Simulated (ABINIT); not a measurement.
# Beyond one shot: Cs2Se (R-3m)

How far does self-consistency move the gap of Cs2Se (R-3m)?

Method: LDA and many-body steps on it, plane waves, in ABINIT 10.8.3.

**1. The structure**

The structure is trigonal, space group R-3m (No. 166). The conventional cell has a = 5.978 Å, b = 5.978 Å, c = 14.614 Å, α = 90.00°, β = 90.00°, γ = 120.00°. Nearest to Cs lie 4 Se at 3.66 Å. Nearest to Se lie 8 Cs at 3.66 Å. Farther neighbours and most contacts between anions are not listed.

Coordinates:

```cif
data_structure
_symmetry_space_group_name_H-M 'P 1'
_symmetry_Int_Tables_number 1
_cell_length_a 5.9701
_cell_length_b 5.9701
_cell_length_c 5.9701
_cell_angle_alpha 60.086
_cell_angle_beta 60.086
_cell_angle_gamma 60.086
_cell_volume 150.76
loop_
_atom_site_label
_atom_site_type_symbol
_atom_site_fract_x
_atom_site_fract_y
_atom_site_fract_z
_atom_site_occupancy
Cs1 Cs 0.74945 0.74945 0.74945 1
Cs2 Cs 0.25055 0.25055 0.25055 1
Se3 Se 0.00000 0.00000 0.00000 1
```

The cell and positions are those that the Materials Project relaxed with its own functionals (PBE, PBE+U or r2SCAN), kept fixed. Spin-orbit coupling is left out unless a step names it.

**2. Empty states on the mesh, 2×2×2 mesh, 132 bands**

This step: ABINIT 10.8.3; DFT, LDA, plane waves, norm-conserving pseudopotentials.

The sums over transitions need many empty states on a uniform mesh; this step solves for them.

Contents of run.abi:

```
acell 3*1.0 Angstrom
rprim 
  2.988946389123 1.725669002376 4.871401696692
  -2.988946389123 1.725669002376 4.871401696692
  -0.000000000000 -3.451338004685 4.871401696716
ntypat 2
znucl 55 34
natom 3
typat 1 1 2
xred 
  0.749449880000 0.749449880000 0.749449880000
  0.250550120000 0.250550120000 0.250550120000
  0.000000000000 0.000000000000 0.000000000000
pp_dirpath "pseudos"
pseudos "Cs.upf, Se.upf"
ecut 48
ngkpt 2 2 2
nshiftk 1
shiftk 0 0 0
kptopt 1
chksymbreak 0
iscf -2
irdden 1
istwfk *1
nband 132
nbdbuf 12
tolwfr 1e-09
nstep 60
prtvol 0
indata_prefix "in"
outdata_prefix "out"
tmpdata_prefix "tmp"
```

The run is started by

```console
> OMP_NUM_THREADS=1 mpirun -n 4 abinit run.abi > log
```

Numbers of over 12 decimals in the logs are rounded to 6 here.

What it wrote:

```text
.Version 10.8.3 of ABINIT. v10.8.2 released Aug 2026.

 Symmetries : space group R-3 m (#166); Bravais hR (rhombohedral)
[... echo of the input left out ...]
== DATASET  1 ==================================================================
-   mpi_nproc: 4, omp_nthreads: 1 (-1 if OMP is not activated)

--- !DatasetInfo
iteration_state: {dtset: 1, }
dimensions: {natom: 3, nkpt: 4, mband: 132, nsppol: 1, nspinor: 1, nspden: 1, mpw: 16307, }
cutoff_energies: {ecut:  48.0, pawecutdg:  -1.0, }
[...]
1.36385    1.36464    1.40249    1.40279    1.40391    1.40391    1.41855    1.41967
   1.41967    1.43138    1.43138    1.46251    1.46251    1.46288    1.46421    1.46421
   1.46814    1.49625    1.49646    1.49697
 prteigrs : prtvol=0 or 1, do not print more k-points.

== END DATASET(S) ==============================================================
================================================================================

 -outvars: echo values of variables after computation  --------
            nband         132
             nkpt           4
          spgroup         166
 [... the other variables as echoed above ...]

 Calculation completed.
```

It took 94 s on 4 MPI ranks of Arm Neoverse V1, shared host; peak memory 0.55 GiB.

Numbers from this step:

| Property | Result |
| --- | --- |
| gap | 1.537 eV |
| k of the valence top | 0.5, 0.5, 0 |
| k of the conduction bottom | 0, 0, 0 |
| least direct gap | 2.082 eV |
| k points computed | 4 |
| lowest point of the top converged band, above the valence top | 36.11 eV |

On this mesh the gap is 1.537 eV.

The density comes from a self-consistent run that is not shown.

**3. Screening, 2×2×2 mesh, 120 bands, screening to 106.1 eV**

The RPA dielectric matrix is built and inverted for each q.

This step: RPA screening on LDA, plane waves, norm-conserving pseudopotentials.

run.abi, as its differences from that of step 2:

```diff
@@ -21,10 +21,11 @@
 chksymbreak 0
-iscf -2
-irdden 1
 istwfk *1
-nband 132
-nbdbuf 12
-tolwfr 1e-09
-nstep 60
-prtvol 0
+occopt 1
+irdwfk 1
+optdriver 3
+nband 120
+ecuteps 3.9
+inclvkb 2
+awtr 1
+symchi 1
 indata_prefix "in"
```

What it wrote:

```text
.Version 10.8.3 of ABINIT. v10.8.2 released Aug 2026.

 Symmetries : space group R-3 m (#166); Bravais hR (rhombohedral)
[... echo of the input left out ...]
== DATASET  1 ==================================================================
-   mpi_nproc: 4, omp_nthreads: 1 (-1 if OMP is not activated)

--- !DatasetInfo
iteration_state: {dtset: 1, }
dimensions: {natom: 3, nkpt: 4, mband: 120, nsppol: 1, nspinor: 1, nspden: 1, mpw: 16307, }
cutoff_energies: {ecut:  48.0, pawecutdg:  -1.0, }
electrons: {nelect:   4.20000000E+01, charge:   0.00000000E+00, occopt:   1.00000000E+00, tsmear:   1.00000000E-02, }

 SCREENING: Calculation of the susceptibility and dielectric matrices

 Based on a program developped by R.W. Godby, V. Olevano, G. Onida, and L. Reining.
 Incorporated in ABINIT by V. Olevano, G.-M. Rignanese, and M. Torrent.
.Using double precision arithmetic ; gwpc =  8

[... cell and pseudopotentials left out ...]
--------------------------------------------------------------------------------

 ==== K-mesh for the wavefunctions ====
 Number of points in the irreducible wedge :     4
[... list of points left out ...]
 Together with 12 symmetry operations and time-reversal symmetry
 yields     8 points in the full Brillouin Zone.

 ==== Q-mesh for the screening function ====
 Number of points in the irreducible wedge :     4
[... list of points left out ...]
 Together with 12 symmetry operations and time-reversal symmetry
 yields     8 points in the full Brillouin Zone.

 setmesh: FFT mesh size selected  =    45x   45x   45
          total number of points  =        91125

 vcoul_init : cutoff-mode = AUXILIARY_FUNCTION
 q-points for optical limit:   1
     1)      0.000010    0.000020    0.000030

- screening: taking advantage of time-reversal symmetry
- Maximum band index for partially occupied states nbvw = 21
- Remaining bands to be divided among processors   nbcw = 99
- Number of bands treated by each node ~24

 Number of electrons calculated from density =   42.0000; Expected =   42.0000
 average of density, n =  0.041283
 r_s =    1.7949
 omega_plasma =   19.5993 [eV]

 calculating chi0 at frequencies [eV] :
  1    0.000000E+00    0.000000E+00
  2    0.000000E+00    1.959934E+01

--------------------------------------------------------------------------------
  q-point number  1        q = ( 0.000000, 0.000000, 0.000000) [r.l.u.]
--------------------------------------------------------------------------------
[... chi0 elements left out ...]
 For q-point:  0.000010 0.000020 0.000030
  dielectric constant =   4.0803
  dielectric constant without local fields =   5.0962

  Average fulfillment of the sum rule on Im[epsilon] for q-point    1 :     46.18  [%]
[... wings left out ...]
  q-point number  2        q = ( 0.500000, 0.000000, 0.000000) [r.l.u.]
--------------------------------------------------------------------------------
[... chi0 elements left out ...]
  Average fulfillment of the sum rule on Im[epsilon] for q-point    2 :     51.23  [%]

 [... 2 further q-points ...]
```

Elapsed: 41 s, on 4 MPI ranks; peak memory 2 GiB; 2.8 min of CPU time.

This step gave:

* ε∞ with local fields, on this mesh, along the program's q direction: 4.080
* the same without local fields: 5.096
* plasma frequency: 19.60 eV
* plane waves in the screening matrix: 339

Local fields lower ε∞ by 20 %. On a Γ-centred mesh this coarse the value itself is usually too large, while a short band sum pulls it down.

**4. G0W0**

The self-energy is evaluated for the states that the input lists, and the levels follow from it, in one-shot runs by the linearised quasiparticle equation.

This step: G0W0 on LDA, plane waves, norm-conserving pseudopotentials.

run.abi, as its differences from that of step 3:

```diff
@@ -24,8 +24,17 @@
 irdwfk 1
-optdriver 3
+optdriver 4
 nband 120
+gwcalctyp 0
+ecutsigx 48
+symsigma 1
+nkptgw 2
+kptgw 
+  0.5000000000 0.5000000000 0.0000000000
+  0.0000000000 0.0000000000 0.0000000000
+bdgw 
+  20 23
+  19 24
 ecuteps 3.9
-inclvkb 2
-awtr 1
-symchi 1
+irdscr 1
+ppmodel 1
 indata_prefix "in"
```

What it wrote:

```text
.Version 10.8.3 of ABINIT. v10.8.2 released Aug 2026.

 Symmetries : space group R-3 m (#166); Bravais hR (rhombohedral)
[... echo of the input left out ...]
== DATASET  1 ==================================================================
-   mpi_nproc: 4, omp_nthreads: 1 (-1 if OMP is not activated)

--- !DatasetInfo
iteration_state: {dtset: 1, }
dimensions: {natom: 3, nkpt: 4, mband: 120, nsppol: 1, nspinor: 1, nspden: 1, mpw: 16307, }
cutoff_energies: {ecut:  48.0, pawecutdg:  -1.0, }
electrons: {nelect:   4.20000000E+01, charge:   0.00000000E+00, occopt:   1.00000000E+00, tsmear:   1.00000000E-02, }

 SIGMA: Calculation of the GW corrections

 Based on a program developped by R.W. Godby, V. Olevano, G. Onida, and L. Reining.
 Incorporated in ABINIT by V. Olevano, G.-M. Rignanese, and M. Torrent.
.Using double precision arithmetic ; gwpc =  8

[... cell and pseudopotentials left out ...]
--------------------------------------------------------------------------------

 ==== K-mesh for the wavefunctions ====
 Number of points in the irreducible wedge :     4
[... list of points left out ...]
 Together with 12 symmetry operations and time-reversal symmetry
 yields     8 points in the full Brillouin Zone.

 ==== Q-mesh for screening function ====
 Number of points in the irreducible wedge :     4
[... list of points left out ...]
 Together with 12 symmetry operations and time-reversal symmetry
 yields     8 points in the full Brillouin Zone.

 vcoul_init : cutoff-mode = AUXILIARY_FUNCTION
 q-points for optical limit:   1
     1)      0.000010    0.000020    0.000030
 setmesh: FFT mesh size selected  =    72x   72x   72
          total number of points  =       373248

 Number of electrons calculated from density =   42.0000; Expected =   42.0000
 average of density, n =  0.041283
 r_s =    1.7949
 omega_plasma =   19.5993 [eV]

 === KS Band Gaps ===
  >>>> For spin  1
   Minimum direct gap =   2.0825 [eV], located at k-point      :   0.0000  0.0000  0.0000
   Fundamental gap    =   1.5373 [eV], Top of valence bands at :   0.5000  0.5000  0.0000
                                       Bottom of conduction at :   0.0000  0.0000  0.0000
 SIGMA fundamental parameters:
 PLASMON POLE MODEL  1
 number of plane-waves for SigmaX                16307
 number of plane-waves for SigmaC and W            339
 number of plane-waves for wavefunctions         16307
 number of bands                                   120
 number of independent spin polarizations            1
 number of spinorial components                      1
 number of k-points in IBZ                           4
 number of q-points in IBZ                           4
 number of symmetry operations                      12
 number of k-points in BZ                            8
 number of q-points in BZ                            8
 number of frequencies for dSigma/dE                 9
 frequency step for dSigma/dE [eV]                0.25
 number of omega for Sigma on real axis              0
 max omega for Sigma on real axis  [eV]           0.00
 zcut for avoiding poles [eV]                     0.10

 EPSILON^-1 parameters (SCR file):
 dimension of the eps^-1 matrix on file            339
 dimension of the eps^-1 matrix used               339
 number of plane-waves for wavefunctions         16307
 number of bands                                   120
 number of q-points in IBZ                           4
 number of frequencies                               2
 number of real frequencies                          1
 number of imag frequencies                          1

 matrix elements of self-energy operator (all in [eV])

 Perturbative Calculation

--- !SelfEnergy_ee
iteration_state: {dtset: 1, }
kpoint     : [   0.500,    0.500,    0.000, ]
spin       : 1
KS_gap     :    2.480
QP_gap     :    3.370
Delta_QP_KS:    0.890
data: !SigmaeeData |
     Band     E0 <VxcDFT>   SigX SigC(E0)      Z dSigC/dE  Sig(E)    E-E0       E
       20   2.045 -12.857 -15.000   1.938   0.787  -0.270 -13.018  -0.161   1.884
       21   2.046 -12.855 -15.000   1.938   0.787  -0.270 -13.018  -0.163   1.883
       22   4.526  -6.098  -2.465  -2.770   0.842  -0.187  -5.371   0.727   5.253
       23   5.724  -7.788  -3.339  -3.057   0.832  -0.202  -6.630   1.158   6.882

--- !SelfEnergy_ee
iteration_state: {dtset: 1, }
kpoint     : [   0.000,    0.000,    0.000, ]
spin       : 1
KS_gap     :    2.082
QP_gap     :    3.115
Delta_QP_KS:    1.033
data: !SigmaeeData |
     Band     E0 <VxcDFT>   SigX SigC(E0)      Z dSigC/dE  Sig(E)    E-E0       E
       19   1.498 -11.765 -13.926   1.843   0.787  -0.270 -12.015  -0.250   1.249
       20   1.498 -11.765 -13.926   1.843   0.787  -0.270 -12.015  -0.250   1.249
       21   1.501 -11.764 -13.924   1.844   0.788  -0.269 -12.013  -0.249   1.252
       22   3.583  -6.391  -2.677  -2.784   0.843  -0.186  -5.607   0.784   4.367
       23   5.322  -7.750  -3.411  -2.976   0.832  -0.202  -6.616   1.134   6.455
       24   5.322  -7.750  -3.411  -2.976   0.832  -0.202  -6.616   1.134   6.455

== END DATASET(S) ==============================================================
================================================================================

 -outvars: echo values of variables after computation  --------
           etotal      0.0000000000E+00
            nband         120
             nkpt           4
          spgroup         166
 [... the other variables as echoed above ...]

 Calculation completed.
```

Wall time 14 s (4 MPI ranks); peak memory 1.6 GiB; 56 s of CPU time.

This step gave:

```
G0W0 gap on the points computed              : 2.483 eV
starting gap on the mesh                     : 1.537 eV
k of the valence top                         : 0.5, 0.5, 0
k of the conduction bottom                   : 0, 0, 0
Z at the valence top                         : 0.787
Z at the conduction bottom                   : 0.843
least direct G0W0 gap on the computed points : 3.115 eV
```

The gap on the mesh goes from 1.54 eV to 2.48 eV, a correction of +0.95 eV.

**5. evGW0, cycle 1**

This step: evGW0 on LDA, plane waves, norm-conserving pseudopotentials.

run.abi, as its differences from that of step 4:

```diff
@@ -26,12 +26,16 @@
 nband 120
-gwcalctyp 0
+gwcalctyp 10
 ecutsigx 48
 symsigma 1
-nkptgw 2
+nkptgw 4
 kptgw 
+  0.0000000000 0.0000000000 0.0000000000
+  0.5000000000 0.0000000000 0.0000000000
   0.5000000000 0.5000000000 0.0000000000
-  0.0000000000 0.0000000000 0.0000000000
+  0.5000000000 0.5000000000 0.5000000000
 bdgw 
-  20 23
-  19 24
+  12 27
+  12 27
+  12 27
+  12 27
 ecuteps 3.9
```

What it wrote:

```text
.Version 10.8.3 of ABINIT. v10.8.2 released Aug 2026.

 Symmetries : space group R-3 m (#166); Bravais hR (rhombohedral)
[... echo of the input left out ...]
== DATASET  1 ==================================================================
-   mpi_nproc: 4, omp_nthreads: 1 (-1 if OMP is not activated)

--- !DatasetInfo
iteration_state: {dtset: 1, }
dimensions: {natom: 3, nkpt: 4, mband: 120, nsppol: 1, nspinor: 1, nspden: 1, mpw: 16307, }
cutoff_energies: {ecut:  48.0, pawecutdg:  -1.0, }
electrons: {nelect:   4.20000000E+01, charge:   0.00000000E+00, occopt:   1.00000000E+00, tsmear:   1.00000000E-02, }

 SIGMA: Calculation of the GW corrections

 Based on a program developped by R.W. Godby, V. Olevano, G. Onida, and L. Reining.
 Incorporated in ABINIT by V. Olevano, G.-M. Rignanese, and M. Torrent.
.Using double precision arithmetic ; gwpc =  8

[... cell and pseudopotentials left out ...]
--------------------------------------------------------------------------------

 ==== K-mesh for the wavefunctions ====
 Number of points in the irreducible wedge :     4
[... list of points left out ...]
 Together with 12 symmetry operations and time-reversal symmetry
 yields     8 points in the full Brillouin Zone.

 ==== Q-mesh for screening function ====
 Number of points in the irreducible wedge :     4
[... list of points left out ...]
 Together with 12 symmetry operations and time-reversal symmetry
 yields     8 points in the full Brillouin Zone.

 vcoul_init : cutoff-mode = AUXILIARY_FUNCTION
 q-points for optical limit:   1
     1)      0.000010    0.000020    0.000030
 setmesh: FFT mesh size selected  =    72x   72x   72
          total number of points  =       373248

 Number of electrons calculated from density =   42.0000; Expected =   42.0000
[...]
--- !SelfEnergy_ee
iteration_state: {dtset: 1, }
kpoint     : [   0.500,    0.500,    0.000, ]
spin       : 1
KS_gap     :    2.480
QP_gap     :    3.370
Delta_QP_KS:    0.890
data: !SigmaeeData |
     Band     E_DFT   <VxcDFT>   E(N-1)  <Hhartree>   SigX  SigC[E(N-1)]    Z     dSigC/dE  Sig[E(N)]  DeltaE  E(N)_pert E(N)_diago
[...]
--- !SelfEnergy_ee
iteration_state: {dtset: 1, }
kpoint     : [   0.500,    0.500,    0.500, ]
spin       : 1
KS_gap     :    3.491
QP_gap     :    4.455
Delta_QP_KS:    0.964
data: !SigmaeeData |
     Band     E_DFT   <VxcDFT>   E(N-1)  <Hhartree>   SigX  SigC[E(N-1)]    Z     dSigC/dE  Sig[E(N)]  DeltaE  E(N)_pert E(N)_diago
[...]
26     7.596    -8.606     7.596    16.201    -3.843    -3.184     0.824    -0.213    -7.305     1.301     8.896     9.174
       27     7.596    -8.606     7.596    16.201    -3.843    -3.184     0.824    -0.213    -7.305     1.301     8.896     9.174

 New Fermi energy :        1.167468E-01 Ha ,    3.176842E+00 eV

 === QP Band Gaps ===
  >>>> For spin  1
   Minimum direct gap =   3.3280 [eV], located at k-point      :   0.0000  0.0000  0.0000
   Fundamental gap    =   2.6718 [eV], Top of valence bands at :   0.5000  0.5000  0.0000
                                       Bottom of conduction at :   0.0000  0.0000  0.0000

 writing QP data on file : out_QPS

 Convergence of QP corrections
 >>>>> For spin  1 <<<<<
.  kptgw no:  1; Maximum DeltaE = (  -1.148   0.017) for band index: 16
.  kptgw no:  2; Maximum DeltaE = (  -1.168   0.009) for band index: 15
.  kptgw no:  3; Maximum DeltaE = (  -1.189   0.011) for band index: 14
.  kptgw no:  4; Maximum DeltaE = (  -1.165  -0.002) for band index: 16

== END DATASET(S) ==============================================================
================================================================================

 -outvars: echo values of variables after computation  --------
           etotal      0.0000000000E+00
            nband         120
             nkpt           4
          spgroup         166
 [... the other variables as echoed above ...]

 Calculation completed.
```

Run time: 74 s. Hardware: 4 MPI ranks; peak memory 2.9 GiB; 4.9 min of CPU time.

This step gave:

```
quasiparticle gap on the mesh                         : 2.672 eV
gap of the density functional on the mesh             : 1.537 eV
k of the valence top                                  : 0.5, 0.5, 0
k of the conduction bottom                            : 0, 0, 0
Z at the valence top                                  : 0.787
Z at the conduction bottom                            : 0.843
least direct quasiparticle gap on the computed points : 3.328 eV
```

Against G0W0 in ABINIT (2×2×2 mesh, 120 bands, screening to 106.1 eV, Godby-Needs plasmon pole), the gap moves by +0.189 eV. This first cycle still uses the starting levels; it takes the full correction, at all points of the mesh, and its linearised value is 2.483 eV.

**6. evGW0, cycle 2**

The corrected levels of the last cycle go back in.

run.abi, as its differences from that of step 5:

```diff
@@ -43,2 +43,3 @@
 ppmodel 1
+irdqps 1
 indata_prefix "in"
```

What it wrote:

```text
.Version 10.8.3 of ABINIT. v10.8.2 released Aug 2026.

 Symmetries : space group R-3 m (#166); Bravais hR (rhombohedral)
[... echo of the input left out ...]
== DATASET  1 ==================================================================
-   mpi_nproc: 4, omp_nthreads: 1 (-1 if OMP is not activated)

--- !DatasetInfo
iteration_state: {dtset: 1, }
dimensions: {natom: 3, nkpt: 4, mband: 120, nsppol: 1, nspinor: 1, nspden: 1, mpw: 16307, }
cutoff_energies: {ecut:  48.0, pawecutdg:  -1.0, }
[...]
.  kptgw no:  2; Maximum DeltaE = (   0.031  -0.000) for band index: 15
.  kptgw no:  3; Maximum DeltaE = (   0.037  -0.000) for band index:  3
.  kptgw no:  4; Maximum DeltaE = (   0.062  -0.000) for band index:  1

== END DATASET(S) ==============================================================
================================================================================

 -outvars: echo values of variables after computation  --------
           etotal      0.0000000000E+00
            nband         120
             nkpt           4
          spgroup         166
 [... the other variables as echoed above ...]

 Calculation completed.
```

Elapsed: 74 s, on 4 MPI ranks; peak memory 3 GiB; 4.9 min of CPU time.

This step gave:

```
quasiparticle gap on the mesh                         : 2.605 eV
gap of the density functional on the mesh             : 1.537 eV
k of the valence top                                  : 0.5, 0.5, 0
k of the conduction bottom                            : 0, 0, 0
least direct quasiparticle gap on the computed points : 3.236 eV
```

Against the cycle before, the gap moves by −0.067 eV.

[end of part 1 of 3]

[Paths, hosts, dates, memory and timing lines, banners, echoed tables and standing remarks are left out of the program output.]

[Logs are printed without paths, hosts, clocks, repeated set-up lines and the standing remarks that a program may print on its own settings, such as how far it seeks lower states.]

[Runs of the session that timed out or met a known fault of the program may be left out.]

[Hosts, paths, dates, database ids (printed as entryN), source tags and the programs' standing remarks are cut or masked in the printed files.]

[G0W0 gaps are taken among the corrected bands and points alone; a level outside them can change the order at an edge.]

[Where the unnamed code stands beside ABINIT at settings called matched, ABINIT's density can come from a denser mesh and the files from another edition; pairs whose starting gaps differed by over 0.03 eV were left out, so agreement reads better than it is.]
